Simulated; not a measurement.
# O_i (void) in Si3N4 (P6_3/m), charge −2, part 2 of 2

Wanted: the geometry of O_i (void) at charge −2 in Si3N4 (P6_3/m), and the states that it brings. We take a cell of 126 host atoms with 1 O put in.

Plane-wave PAW DFT, PBEsol; relaxation and single points of a defect supercell at fixed charge in a uniform background.

So far: The structure; Relaxation, PBEsol.

**2. Relaxation, PBEsol (continued)**

Level of this step: plane-wave PAW DFT, PBEsol; relaxation of all atoms of a defect supercell at fixed charge in a uniform background; PAW set soft_1.

Step by step:

| step | energy less that of the first step (eV) | largest force component (eV/Å) |
| --- | --- | --- |
| 1 | 0.0000 | 3.2805 |
| 2 | -4.5734 | 2.2977 |
| 3 | -7.2225 | 0.9571 |
| 4 | -7.5976 | 1.6284 |
| 5 | -8.1589 | 2.2032 |
| 6 | -8.7401 | 1.4402 |
| 7 | -9.0347 | 3.3831 |
| 8 | -9.3840 | 0.3783 |
| 9 | -9.4099 | 0.2354 |
| 10 | -9.4194 | 0.0326 |
| 11 | -9.4196 | 0.0146 |

The atoms that moved most (Å, from the sites as typed, ahead of the random displacement, the mean shift of all atoms taken out):

| atom | dx | dy | dz | length |
| --- | --- | --- | --- | --- |
| O127 | 0.524 | -0.741 | -0.009 | 0.908 |
| N69 | 0.286 | -0.513 | -0.153 | 0.607 |
| Si93 | 0.045 | 0.303 | -0.148 | 0.340 |
| N112 | 0.320 | 0.062 | 0.087 | 0.337 |
| Si43 | -0.297 | 0.050 | 0.096 | 0.316 |
| Si54 | -0.129 | 0.100 | -0.016 | 0.164 |
| N117 | -0.112 | -0.112 | 0.005 | 0.159 |
| N66 | -0.038 | -0.081 | -0.097 | 0.132 |

The largest force component ends at 0.0146 eV/Å, within the tolerance of 0.02 eV/Å. The energy fell by 9.42 eV, counted from the randomly displaced start.

Neighbours of O127 at the end:

| atom | distance (Å) |
| --- | --- |
| Si93 | 1.761 |
| Si43 | 1.767 |
| N69 | 2.279 |
| N112 | 2.425 |
| N117 | 2.533 |
| N111 | 2.644 |
| N70 | 2.855 |
| Si57 | 2.930 |
| Si88 | 2.945 |
| N76 | 2.965 |
| Si85 | 2.986 |

Among the atoms that came to bonding distance: Si43–O127 1.77 Å (from 2.79); Si93–O127 1.76 Å (from 2.79).

**3. Levels and charges at this geometry**

The relaxed structure is kept and the sampling changed to a 2×2×2 shifted mesh. This run also reports how far each state near the gap is spread.

The sampling is now a 2×2×2 shifted mesh.

Contents of qm2.point/input.yaml:

```yaml
crystal:
  checkpoint: "../qm2.relax.run"
  host: checkpoint
total_charge: -2
basis:
  ecutwfc: 420
  xc_grid: 2
hamiltonian:
  xc: pbesol
  pseudopotentials: { kind: paw, paw: { folder: soft_1 }, xc_functional: pbe }
kpoints:
  mp_grid: { grid: [2, 2, 2], shift: [0.5, 0.5, 0.5] }
scf:
  occupations: { method: fermi_dirac, width: 0.01 }
  max_iter: 100
output:
  forces: true
  eigenvalues: true
  charged_corrections:
    epsilon: [4.29, 4.29, 4.37]
    static_epsilon: [8.29, 8.29, 8.25]
    defect_position: [0.0, 1.0, 0.666667]
  eigenstates: { localisation: true }
  populations: true
checkpoint:
  read: "../qm2.relax.run"
  write: "../qm2.point.run"
  compress: false
  write_wavefunctions: false
  write_every: 100000
```

Run with:

```console
> dft run input.yaml --threads 4 --pin off --max-ram 15073MiB --backend cpu --events-out ev --progress --plain --runs-dir out
```

Numbers of over 12 decimals in the logs are rounded to 6 here.

What it wrote:

```text
[...]
crystal.checkpoint: the structure is that of <dir>, a `relax` run, at its step 11: its result, under pbesol at a charge of -2 e; 127 atoms read, 0 with a starting moment; crystal.structure_sha256 for this input is
[...]
Crystal: 127 atoms, lattice volume = 1318.628 Å³
Basis set: ecut = 420 eV, 25805 PW (Γ), exchange–correlation on 180×180×120 points (8 copies of the dense FFT grid, shifted against one another)
Bands: 419, of which v1, the nominal top of the filled ones, is band 292 counted from 1 (291 counted from 0)
Symmetry: 1 space group operations
[...]
k-points: 4 of 8 (time reversal used)
[...]
Stability of the state it starts from, as read at its close in the unpolarized treatment: not read negative (Ritz values of 1 − χ₀K, real part plus size of imaginary part, from 1.1 to 1.5, by its mixing steps under no symmetry)
[...]
iter 1 solved again at ethr=9.33e-8 eV; its pass at ethr=3.10e-3 eV (dr2=5.45e-4 eV) is discarded
[...]
SCF iter   4: F=-61502.646387 eV  HF=-61502.646387 eV  |F-HF|=2.25e-8  |Δ(HF+E_count)|=   4.43e-8  Δρ=1.18e-6  dr2=3.02e-8  ethr=1.71e-11  ⟨swp⟩=9.2  Hψ=6749  notcnv=0
SCF 1 converged in 4 iterations: F = -61502.646387 eV  dr2 = 3.02e-8
[...]
SCF converged after 4 iterations
Free energy (F): -61502.646387 eV
[...]
Internal energy: -61502.646387 eV  (E = F + TS)
E sigma→0 (E₀):  -61502.646387 eV
Fermi energy:    10.743656 eV
[...]
--- Forces (eV/Å), atoms counted from 1 ---
  atom   1  Si     0.00008990    -0.00133527    -0.00117089
  atom   2  Si     0.00283987     0.00031736    -0.00018185
  [... 40 atoms left out ...]
  atom  43  Si    -0.00031657    -0.00157313    -0.00030382
  [... 8 atoms left out ...]
  atom  52  Si    -0.00055912     0.00279591    -0.00122344
  [... 4 atoms left out ...]
  atom  57  Si     0.00099570    -0.00120202    -0.00226424
  [... 18 atoms left out ...]
  atom  76  N     -0.00197215    -0.00272542    -0.00010459
  [... 7 atoms left out ...]
  atom  84  N      0.00447808    -0.00289902     0.00348285
  [... 8 atoms left out ...]
  atom  93  Si     0.00937084    -0.00048566    -0.00668061
  [... 8 atoms left out ...]
  atom 102  Si    -0.00095213     0.00603888     0.00136855
  [... 14 atoms left out ...]
  atom 117  N     -0.01134321     0.00291053     0.00229041
  [... 3 atoms left out ...]
  atom 121  N      0.00003290    -0.00466863     0.00039861
  [... 5 atoms left out ...]
  atom 127  O     -0.00839516     0.00442184    -0.00087434
  max |Σ_I F_I| component: 1.29e-5 eV/Å
[...]
F Makov-Payne    = n/a  (the rows are of the electrons' constant alone; dft place-levels tells what screens the charge)
[...]
--- Band table (eV) ---
[...]
[... further k-points left out ...]
--- Löwdin populations: 127 sites ---
  site symbol       q [e]
     0     Si      2.6533
     1     Si      2.6525
  [... 40 atoms left out ...]
    42     Si      2.6725
  [... 8 atoms left out ...]
    51     Si      2.6503
  [... 4 atoms left out ...]
    56     Si      2.6570
  [... 18 atoms left out ...]
    75      N      5.8968
  [... 7 atoms left out ...]
    83      N      5.9008
  [... 8 atoms left out ...]
    92     Si      2.6725
  [... 8 atoms left out ...]
   101     Si      2.6521
  [... 14 atoms left out ...]
   116      N      5.8964
  [... 3 atoms left out ...]
   120      N      5.9015
  [... 5 atoms left out ...]
   126      O      6.8086
  spilling = 0.014247 (of n_electrons = 584.000000)
```

The job ended after 3.7 min (4 threads of Arm Neoverse V1, shared host; peak memory 8.9 GiB; 15 min of CPU time).

In the SCF lines HF is the Harris–Foulkes energy and dr2 the Hartree energy of the density residual, in eV; the loop may stop once dr2 is under the threshold and the program's other checks hold. Hψ counts applications of the Hamiltonian.

Under PBEsol at a 2×2×2 shifted mesh the largest force component on this structure is 0.02 eV/Å.

From eigenstates.tsv, first k-point; energies on the run's zero. The participation number counts the atoms that a state is spread over, of 127; bands count from 0.

| spin | band | energy (eV) | occupation | participation | largest share on | share |
| --- | --- | --- | --- | --- | --- | --- |
| both | 286 | 7.819 | 2.00 | 45.2 | N63 | 0.06 |
| both | 287 | 7.885 | 2.00 | 44.8 | N111 | 0.05 |
| both | 288 | 8.027 | 2.00 | 12.4 | N61 | 0.18 |
| both | 289 | 8.165 | 2.00 | 16.7 | N61 | 0.15 |
| both | 290 | 8.248 | 2.00 | 15.2 | N108 | 0.15 |
| both | 291 | 8.831 | 2.00 | 3.9 | O127 | 0.44 |
| both | 292 | 12.652 | 0.00 | 99.9 | Si86 | 0.02 |
| both | 293 | 12.695 | 0.00 | 103.3 | Si3 | 0.02 |
| both | 294 | 12.723 | 0.00 | 101.1 | Si52 | 0.02 |
| both | 295 | 12.947 | 0.00 | 60.8 | Si50 | 0.04 |
| both | 296 | 12.996 | 0.00 | 103.4 | Si56 | 0.02 |

Under PBEsol at the first k-point of a 2×2×2 shifted mesh, the highest filled state is spread over 4 of 127 atoms, and the lowest empty one, 3.82 eV above it, is spread over 100 of 127 atoms.

Löwdin populations of the atoms near the centre, and their excess over far atoms of the same element, which can also hold differences between inequivalent host sites (the log counts sites from 0):

| atom | distance from the centre (Å) | electrons | excess |
| --- | --- | --- | --- |
| O127 | 0.91 | 6.809 | - |
| Si93 | 2.47 | 2.673 | 0.017 |
| Si43 | 2.49 | 2.673 | 0.017 |
| N121 | 2.54 | 5.901 | -0.007 |
| N84 | 2.54 | 5.901 | -0.008 |
| N76 | 2.54 | 5.897 | -0.012 |
| N117 | 2.67 | 5.896 | -0.013 |
| Si52 | 2.77 | 2.650 | -0.005 |

From the caveats of place-levels on the PBEsol run of this state at a 2×2×2 shifted mesh, each cut to its opening words:

- charge −2: it parts from the run at its places by a charge that spreads by about 3 Å along one vector (2 Å or more is wide), by its potential at epsilon [4.29, 4.29, [...]
- charge −2: the far atoms show a dipole or second moment of the defect's charge, for which the correction takes or leaves out 0.122 eV: further moments aren't read, and [...]

**4. Summary of results**

| Item | Value |
| --- | --- |
| charge | −2 |
| total moment | none, the run has no spin polarisation |
| energy gained in the first finished relaxation of this state as set up | 9.42 eV, from the start as set up |
| largest displacement from the places given at the start | 0.91 Å |
| neighbours of O127 | Si 1.76, Si 1.77, N 2.28, N 2.43, N 2.53, N 2.64 Å |
| highest filled state at the first k-point | spread over 4 of 127 atoms |
| lowest empty state at the first k-point | 3.82 eV above it, spread over 100 of 127 atoms |

**Reading.** At charge −2 the cell relaxes by 9.42 eV from its start (a figure that depends in part on that start) in its first finished relaxation; after the last one (PBEsol) atoms stand up to 0.91 Å from the places given at the start; at the first k-point the highest filled state is spread over 4 of 127 atoms and the lowest empty one lies 3.82 eV above it. place-levels (PBEsol) holds charge −2 at 0 μB, and puts (−1/−2) at 1.37 eV (no change of the lowest state) above the valence top, with a gap of 4.19 eV. The energy fell by 9.420 eV from the randomly displaced start; against the sites as typed, O127 ends farthest off, by 0.91 Å, once the mean shift is taken out. O127 ends 0.91 Å from where it was put, so the defect's name tells the start alone. Against a neutral run at the same places, place-levels reads the difference in charge as wide (3.03 Å where it is widest against the cell, wide from 1.98 Å); the carrier so read can be that of either run. Limits: the images are only 8.7 Å apart; PBEsol makes the gap too small and tends to spread out bound carriers.

[Logs are printed without paths, hosts, clocks, repeated set-up lines and the standing remarks that a program may print on its own settings, such as how far it seeks lower states.]

[Hosts, paths, dates, database ids (printed as entryN), source tags and the programs' standing remarks are cut or masked in the printed files.]

[A defect's name tells the site on which it was built; relaxed atoms can leave that site.]

[For some hosts the program warned that the k-mesh of the response run may be too coarse for force constants and the static dielectric constant; such warnings are not shown here.]
